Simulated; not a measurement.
Rows from a G0W0 calculation on HfS2 (P-3m1) (G0W0 on PBE, plane waves, PAW; PAW set soft_1; 6×6×4 mesh, 429 empty bands, screening to 200 eV, PAW set soft_1 files), in eV. Spin-orbit coupling is left out.

| row | k | band | start | Σx | Σc at the solution | Vxc |
| --- | --- | --- | --- | --- | --- | --- |
| A | (0.000, -0.500, -0.500) | c1 | 9.541 | -10.060 | -4.161 | -14.424 |
| B | Γ | v1 | 8.552 | -18.422 | 1.617 | -16.086 |
| C | Γ | v2 | 8.404 | -18.683 | 1.565 | -16.391 |
| D | Γ | c1 | 10.442 | -10.783 | -4.838 | -15.937 |
| E | (0.000, -0.500, -0.500) | c2 | 12.475 | -11.805 | -5.928 | -18.110 |
| F | (0.000, -0.500, -0.500) | v1 | 7.622 | -18.429 | 2.026 | -15.650 |

Work out each quasiparticle level and how far it moved.

The quasiparticle equation reads E = start + Σx + Σc(E) − Vxc.

| row | E (eV) | shift (eV) |
| --- | --- | --- |
| A | 9.745 | +0.204 |
| B | 7.832 | −0.720 |
| C | 7.677 | −0.727 |
| D | 10.758 | +0.316 |
| E | 12.852 | +0.377 |
| F | 6.869 | −0.753 |

The gap over the computed points goes from 0.99 eV to 1.91 eV.

Limits: not at the basis limit; no spin-orbit coupling; coarse k mesh.

The run (G0W0, PBE, HfS2, 3 atoms, k-mesh 6×6×4, cutoff 420 eV, 429 empty bands, screening cutoff 200 eV, contour deformation) took 57 s on 1 × NVIDIA H100 80GB HBM3 (shared by up to 6 runs) with 3 threads of AMD EPYC 7R13 (Zen 3), shared host.

[Runs of the session that timed out or met a known fault of the program may be left out.]

[Cells called generated may have been cut or substituted from an entry of the Crystallography Open Database or the Materials Project.]

[Hosts, paths, dates, database ids (printed as entryN), source tags and the programs' standing remarks are cut or masked in the printed files.]
